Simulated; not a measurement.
# Straining ZrO2 (P2_1/c): density functionals against G0W0, part 2 of 2

Does the cheap functional get the change of gap under strain right for ZrO2 (P2_1/c)?

A semilocal functional, HSE06 and G0W0, plane waves, PAW. Known limits of the many-body steps: not at the basis limit; no spin-orbit coupling.

So far. Step 12 (Uniaxial along z -1.5 %: G0W0): The gap on the mesh goes from 3.73 eV to 5.18 eV, a correction of +1.46 eV. Between the two edge states, bare exchange in place of the xc potential would open the gap by 10.97 eV, and correlation takes back 9.51 eV. Step 13 (Uniaxial along z -1.5 %: HSE06): The gap stands +1.55 eV against PBE.

### 14. Biaxial in xy -1.5 %: PBE

This step: DFT, PBE, plane waves, PAW; PAW set soft_1.

The cell differs from the one that the last finished run ended in (a 5.146 → 5.069 Å, b 5.208 → 5.130 Å, c 5.238 → 5.313 Å, β 99.4 → 99.1°).

Contents of input.yaml:

```yaml
crystal:
  lattice:
    - [5.069007, 0.0, 0.0]
    - [0.0, 5.130077, 0.0]
    - [-0.8415205076, 0.0, 5.2463940982]
  atoms:
    - { symbol: Zr, position: [0.2781635593, 0.0416502054, 0.209629925] }
    - { symbol: Zr, position: [0.7218364407, 0.5416502054, 0.290370075] }
    - { symbol: Zr, position: [0.7218364407, 0.9583497946, 0.790370075] }
    - { symbol: Zr, position: [0.2781635593, 0.4583497946, 0.709629925] }
    - { symbol: O, position: [0.0761238175, 0.3454556841, 0.3345615965] }
    - { symbol: O, position: [0.9238761825, 0.8454556841, 0.1654384035] }
    - { symbol: O, position: [0.9238761825, 0.6545443159, 0.6654384035] }
    - { symbol: O, position: [0.0761238175, 0.1545443159, 0.8345615965] }
    - { symbol: O, position: [0.4438095991, 0.7588525166, 0.4813366388] }
    - { symbol: O, position: [0.5561904009, 0.2588525166, 0.0186633612] }
    - { symbol: O, position: [0.5561904009, 0.2411474834, 0.5186633612] }
    - { symbol: O, position: [0.4438095991, 0.7411474834, 0.9813366388] }
kpoints:
  mp_grid: { grid: [4, 4, 4] }
  band_path:
    path:
      - [0.0, 0.0, 0.0]
      - [0.0, 0.5, 0.0]
      - [0.0, 0.5, 0.5]
      - [0.0, 0.0, 0.5]
      - [-0.5, 0.0, 0.5]
      - [-0.5, 0.5, 0.5]
      - [-0.5, 0.5, 0.0]
      - [-0.5, 0.0, 0.0]
    npoints: 1
hamiltonian:
  xc: pbe
  pseudopotentials: { kind: paw, paw: { folder: soft_1 } }
scf:
  occupations: { method: fermi_dirac, width: 0.02 }
  n_extra_bands: 8
output:
  eigenvalues: true
```

Started as:

```console
> dft run input.yaml --threads 2 --pin off --max-ram 73728MiB --backend cuda --events-out ev --progress --plain --runs-dir out --devices 1 --max-vram 13GiB
```

Elapsed: 4.9 s, on 1 × NVIDIA H100 80GB HBM3 (shared by 6 runs) with 2 threads of AMD EPYC 7R13 (Zen 3), shared host; peak memory 0.94 GiB; 2.9 s of CPU time.

Numbers from this step:

* gap: 3.710 eV
* valence top at: Γ
* conduction bottom at: Y_2
* least direct gap: 3.774 eV

The gap is indirect, with the least direct gap 0.06 eV higher.

### 15. Biaxial in xy -1.5 %: G0W0

This step: G0W0 on PBE, plane waves, PAW; PAW set soft_1.

input.yaml, as its differences from that of step 14:

```diff
@@ -20,13 +20,2 @@
   mp_grid: { grid: [4, 4, 4] }
-  band_path:
-    path:
-      - [0.0, 0.0, 0.0]
-      - [0.0, 0.5, 0.0]
-      - [0.0, 0.5, 0.5]
-      - [0.0, 0.0, 0.5]
-      - [-0.5, 0.0, 0.5]
-      - [-0.5, 0.5, 0.5]
-      - [-0.5, 0.5, 0.0]
-      - [-0.5, 0.0, 0.0]
-    npoints: 1
 hamiltonian:
@@ -35,5 +24,8 @@
 scf:
-  occupations: { method: fermi_dirac, width: 0.02 }
-  n_extra_bands: 8
-output:
-  eigenvalues: true
+  occupations: { method: fixed }
+gw:
+  n_empty_bands: 528
+  ecut_chi: 140
+  qp_bands: [v4, c4]
+  qp_kpoints: band_edges
+  screening: { model: contour_deformation }
```

Wall time 56 s (1 × NVIDIA H100 80GB HBM3 (shared by 6 runs) with 2 threads); peak memory 3 GiB; 85 s of CPU time.

This step gave:

* bands summed: 576
* RPA ε∞ on this mesh (eigenvalues): 4.764, 5.195, 5.200
* plane waves in the screening matrix: 501
* G0W0 gap on the mesh: 5.175 eV
* k of the valence top: 0, 0, 0
* k of the conduction bottom: -0.5, 0, 0
* starting gap on the mesh: 3.710 eV
* least direct G0W0 gap on the computed points: 5.245 eV

The gap on the mesh goes from 3.71 eV to 5.17 eV, a correction of +1.46 eV. Between the two edge states, bare exchange in place of the xc potential would open the gap by 10.96 eV, and correlation takes back 9.49 eV.

### 16. Biaxial in xy -1.5 %: HSE06

This step: DFT, HSE06, plane waves, PAW; PAW set soft_1.

input.yaml, as its differences from that of step 15:

```diff
@@ -20,4 +20,15 @@
   mp_grid: { grid: [4, 4, 4] }
+  band_path:
+    path:
+      - [0.0, 0.0, 0.0]
+      - [0.0, 0.5, 0.0]
+      - [0.0, 0.5, 0.5]
+      - [0.0, 0.0, 0.5]
+      - [-0.5, 0.0, 0.5]
+      - [-0.5, 0.5, 0.5]
+      - [-0.5, 0.5, 0.0]
+      - [-0.5, 0.0, 0.0]
+    npoints: 1
 hamiltonian:
-  xc: pbe
+  xc: hse06
   pseudopotentials: { kind: paw, paw: { folder: soft_1 } }
@@ -25,7 +36,8 @@
   occupations: { method: fixed }
-gw:
-  n_empty_bands: 528
-  ecut_chi: 140
-  qp_bands: [v4, c4]
-  qp_kpoints: band_edges
-  screening: { model: contour_deformation }
+  n_extra_bands: 8
+output:
+  eigenvalues: true
+  write_density: true
+  write_potential: true
+  elf: true
+  volumetric_format: npy
```

Elapsed: 56 s, on 1 × NVIDIA H100 80GB HBM3 (shared by 6 runs) with 2 threads; peak memory 1.8 GiB; 69 s of CPU time.

Numbers from this step:

- gap: 5.261 eV
- valence top at: Γ
- conduction bottom at: Y_2
- least direct gap: 5.328 eV

The gap stands +1.55 eV against PBE.

### 17. Uniaxial along x -4.0 %: PBE

This step: DFT, PBE, plane waves, PAW; PAW set soft_1.

The cell differs from the one that the last finished run ended in (a 5.069 → 4.940 Å, b 5.130 → 5.208 Å, β 99.1 → 98.9°; other edges change by under 0.2 %).

input.yaml, the sections that differ from step 16:

```yaml
crystal:
  lattice:
    - [4.940352, 0.0, 0.0]
    - [0.0, 5.2082, 0.0]
    - [-0.8201621191, 0.0, 5.2463940982]
  atoms:
    - { symbol: Zr, position: [0.2802911668, 0.0426197456, 0.2110182985] }
    - { symbol: Zr, position: [0.7197088332, 0.5426197456, 0.2889817015] }
    - { symbol: Zr, position: [0.7197088332, 0.9573802544, 0.7889817015] }
    - { symbol: Zr, position: [0.2802911668, 0.4573802544, 0.7110182985] }
    - { symbol: O, position: [0.0837641599, 0.3576842701, 0.3251360467] }
    - { symbol: O, position: [0.9162358401, 0.8576842701, 0.1748639533] }
    - { symbol: O, position: [0.9162358401, 0.6423157299, 0.6748639533] }
    - { symbol: O, position: [0.0837641599, 0.1423157299, 0.8251360467] }
    - { symbol: O, position: [0.4387141007, 0.7615495359, 0.4830726308] }
    - { symbol: O, position: [0.5612858993, 0.2615495359, 0.0169273692] }
    - { symbol: O, position: [0.5612858993, 0.2384504641, 0.5169273692] }
    - { symbol: O, position: [0.4387141007, 0.7384504641, 0.9830726308] }
hamiltonian:
  xc: pbe
  pseudopotentials: { kind: paw, paw: { folder: soft_1 } }
scf:
  occupations: { method: fermi_dirac, width: 0.02 }
  n_extra_bands: 8
# kpoints, output: as in step 16
```

It took 4.8 s on 1 × NVIDIA H100 80GB HBM3 (shared by 6 runs) with 2 threads; peak memory 0.95 GiB; 2.9 s of CPU time.

Numbers from this step:

| Property | Result |
| --- | --- |
| gap | 3.684 eV |
| valence top at | Γ |
| conduction bottom at | Y_2 |
| least direct gap | 3.880 eV |

The gap is indirect, with the least direct gap 0.20 eV higher.

### 18. Uniaxial along x -4.0 %: G0W0

This step: G0W0 on PBE, plane waves, PAW; PAW set soft_1.

input.yaml, the sections that differ from step 17:

```yaml
kpoints:
  mp_grid: { grid: [4, 4, 4] }
scf:
  occupations: { method: fixed }
gw:
  n_empty_bands: 528
  ecut_chi: 140
  qp_bands: [v4, c4]
  qp_kpoints: band_edges
  screening: { model: contour_deformation }
# crystal, hamiltonian: as in step 17
# output: removed
```

Run time: 73 s. Hardware: 1 × NVIDIA H100 80GB HBM3 (shared by 6 runs) with 2 threads; peak memory 3 GiB; 1.7 min of CPU time.

Numbers from this step:

* bands summed: 576
* RPA ε∞ on this mesh (eigenvalues): 4.779, 5.202, 5.331
* plane waves in the screening matrix: 507
* G0W0 gap on the mesh: 5.117 eV
* k of the valence top: 0, 0, 0
* k of the conduction bottom: -0.5, 0, 0
* starting gap on the mesh: 3.684 eV
* least direct G0W0 gap on the computed points: 5.323 eV

The gap on the mesh goes from 3.68 eV to 5.12 eV, a correction of +1.43 eV. Between the two edge states, bare exchange in place of the xc potential would open the gap by 10.82 eV, and correlation takes back 9.39 eV.

### 19. Uniaxial along x -4.0 %: HSE06

This step: DFT, HSE06, plane waves, PAW; PAW set soft_1.

input.yaml, as its differences from that of step 18:

```diff
@@ -20,4 +20,15 @@
   mp_grid: { grid: [4, 4, 4] }
+  band_path:
+    path:
+      - [0.0, 0.0, 0.0]
+      - [0.0, 0.5, 0.0]
+      - [0.0, 0.5, 0.5]
+      - [0.0, 0.0, 0.5]
+      - [-0.5, 0.0, 0.5]
+      - [-0.5, 0.5, 0.5]
+      - [-0.5, 0.5, 0.0]
+      - [-0.5, 0.0, 0.0]
+    npoints: 1
 hamiltonian:
-  xc: pbe
+  xc: hse06
   pseudopotentials: { kind: paw, paw: { folder: soft_1 } }
@@ -25,7 +36,8 @@
   occupations: { method: fixed }
-gw:
-  n_empty_bands: 528
-  ecut_chi: 140
-  qp_bands: [v4, c4]
-  qp_kpoints: band_edges
-  screening: { model: contour_deformation }
+  n_extra_bands: 8
+output:
+  eigenvalues: true
+  write_density: true
+  write_potential: true
+  elf: true
+  volumetric_format: npy
```

The job ended after 48 s (1 × NVIDIA H100 80GB HBM3 (shared by 6 runs) with 2 threads; peak memory 1.8 GiB).

Numbers from this step:

- gap: 5.259 eV
- valence top at: Γ
- conduction bottom at: Y_2
- least direct gap: 5.444 eV

The gap stands +1.57 eV against PBE.

### 20. Gaps under strain

Gaps in eV; G0W0 is the start's gap plus the shift on one mesh and one count of bands for all cells.

```
                 strain   PBE  G0W0@PBE  HSE06  change, PBE  change, G0W0@PBE  change, HSE06
             unstrained  3.66      5.11   5.21            -                 -              -
     hydrostatic +2.0 %  3.69      5.12   5.23       +0.024            +0.011         +0.020
     hydrostatic +1.5 %  3.67      5.11   5.21       +0.008            −0.004         +0.004
uniaxial along z -1.5 %  3.73      5.18   5.28       +0.063            +0.071         +0.072
   biaxial in xy -1.5 %  3.71      5.17   5.26       +0.047            +0.062         +0.054
uniaxial along x -4.0 %  3.68      5.12   5.26       +0.021            +0.004         +0.052
```

### 21. Outcome

* unstrained: PBE 3.66, G0W0@PBE 5.11, HSE06 5.21 eV
* hydrostatic +2.0 %: PBE 3.69, G0W0@PBE 5.12, HSE06 5.23 eV
* hydrostatic +1.5 %: PBE 3.67, G0W0@PBE 5.11, HSE06 5.21 eV
* uniaxial along z -1.5 %: PBE 3.73, G0W0@PBE 5.18, HSE06 5.28 eV
* biaxial in xy -1.5 %: PBE 3.71, G0W0@PBE 5.17, HSE06 5.26 eV
* uniaxial along x -4.0 %: PBE 3.68, G0W0@PBE 5.12, HSE06 5.26 eV

What this shows: Hydrostatic +2.0 %: the G0W0@PBE gap changes by under 0.03 eV, which these settings can't resolve. Hydrostatic +1.5 %: the G0W0@PBE gap changes by under 0.03 eV, which these settings can't resolve. Uniaxial along z -1.5 %: the G0W0@PBE gap changes by +0.07 eV. Biaxial in xy -1.5 %: the G0W0@PBE gap changes by +0.06 eV. The slope for uniaxial z strain is −0.048 eV for each per cent, between uniaxial along z -1.5 % and unstrained. The slope for biaxial xy strain is −0.041 eV for each per cent, between biaxial in xy -1.5 % and unstrained. PBE misses the unstrained G0W0@PBE gap by −1.45 eV but its changes by 0.017 eV at most. HSE06 misses the unstrained G0W0@PBE gap by +0.09 eV but its changes by 0.048 eV at most. Levels are read on the mesh, at the zone's corners and at the band edges found on the unstrained path, so a valley that moves off them is missed. The count of screening plane waves jumps between cells, which leaves noise of a few hundredths of an eV in G0W0. The many-body steps are scalar-relativistic: spin-orbit coupling is not in them.

[Paths, hosts, dates, memory and timing lines, banners, echoed tables and standing remarks are left out of the program output.]

[Logs are printed without paths, hosts, clocks, repeated set-up lines and the standing remarks that a program may print on its own settings, such as how far it seeks lower states.]

[Runs of the session that timed out or met a known fault of the program may be left out.]

[Cells called generated may have been cut or substituted from an entry of the Crystallography Open Database or the Materials Project.]

[Hosts, paths, dates, database ids (printed as entryN), source tags and the programs' standing remarks are cut or masked in the printed files.]
